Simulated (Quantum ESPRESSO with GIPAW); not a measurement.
# Working through the 17O shielding tensor of SrZrO3

A GIPAW calculation (PBEsol, plane-wave PAW, Quantum ESPRESSO with GIPAW in a patched development version; no macroscopic shape term) gives this shielding tensor, in ppm and Cartesian axes, for one O site of SrZrO3 (atom 7; bound to Zr2Sr4; site symmetry m2m):

```
   -103.75     -155.46        0.00
   -155.46     -103.75        0.00
      0.00        0.00     -238.52
```

The cell is the I4/mcm form of a database entry, static and at 0 K.

**Task.** Find the isotropic shielding, the principal values, span and skew, and the reduced anisotropy and asymmetry.

1. The isotropic value is a third of the trace: (-103.75 − 103.75 − 238.52) / 3 = -148.7 ppm.

2. Line positions depend to first order on the symmetric part alone, (σ + σᵀ)/2, which here differs from the tensor by rounding at most. Less the isotropic value it is

```
     44.92     -155.46        0.00
   -155.46       44.92        0.00
      0.00        0.00      -89.85
```

3. For this traceless matrix D, let p = tr(D²)/6 = 10074 and q = det(D)/2 = 995039. With φ = arccos(q / p^(3/2)) / 3 = 3.41°, the eigenvalues are 2√p cos(φ + 120°·m): 200.4, -89.8 and -110.5. So σ11 = -259.2, σ22 = -238.5 and σ33 = 51.7 ppm.

4. Span Ω = σ33 − σ11 = 310.9 ppm. Skew κ = 3(σ_iso − σ22)/Ω = 0.87.

5. In the Haeberlen order, zz is the value farthest from σ_iso (51.7), yy the nearest (-238.5). The reduced anisotropy is σ_zz − σ_iso = 200.4 ppm and η = (σ_yy − σ_xx)/(σ_zz − σ_iso) = 0.10.

6. From the shielding alone, a static powder pattern of a rigid site is 310.9 ppm wide, with its peak 290.2 ppm from the most shielded edge; the quadrupolar coupling of this nucleus reshapes it and can swamp it.

Measured cost of this study's runs, whether or not they are used above (PBEsol, SrZrO3, 10 atoms, k-mesh 5×5×5, cutoff 55 Ry), all on 4 MPI ranks of Arm Neoverse V2, shared host:

| program | run | wall time |
| --- | --- | --- |
| Quantum ESPRESSO's pw.x | SCF | 3.4 min |
| Quantum ESPRESSO's gipaw.x | NMR shieldings | 21 min |

Each time is that of one step. Some steps read the files of earlier runs, which need not all be listed here.

[Banner, clock, file and message-heading lines were taken out of the pw.x and gipaw.x logs.]

[Logs are printed without paths, hosts, clocks, repeated set-up lines and the standing remarks that a program may print on its own settings, such as how far it seeks lower states.]

[Hosts, paths, dates, database ids (printed as entryN), source tags and the programs' standing remarks are cut or masked in the printed files.]

[This study's Quantum ESPRESSO runs used a patched development version (8.0dev).]
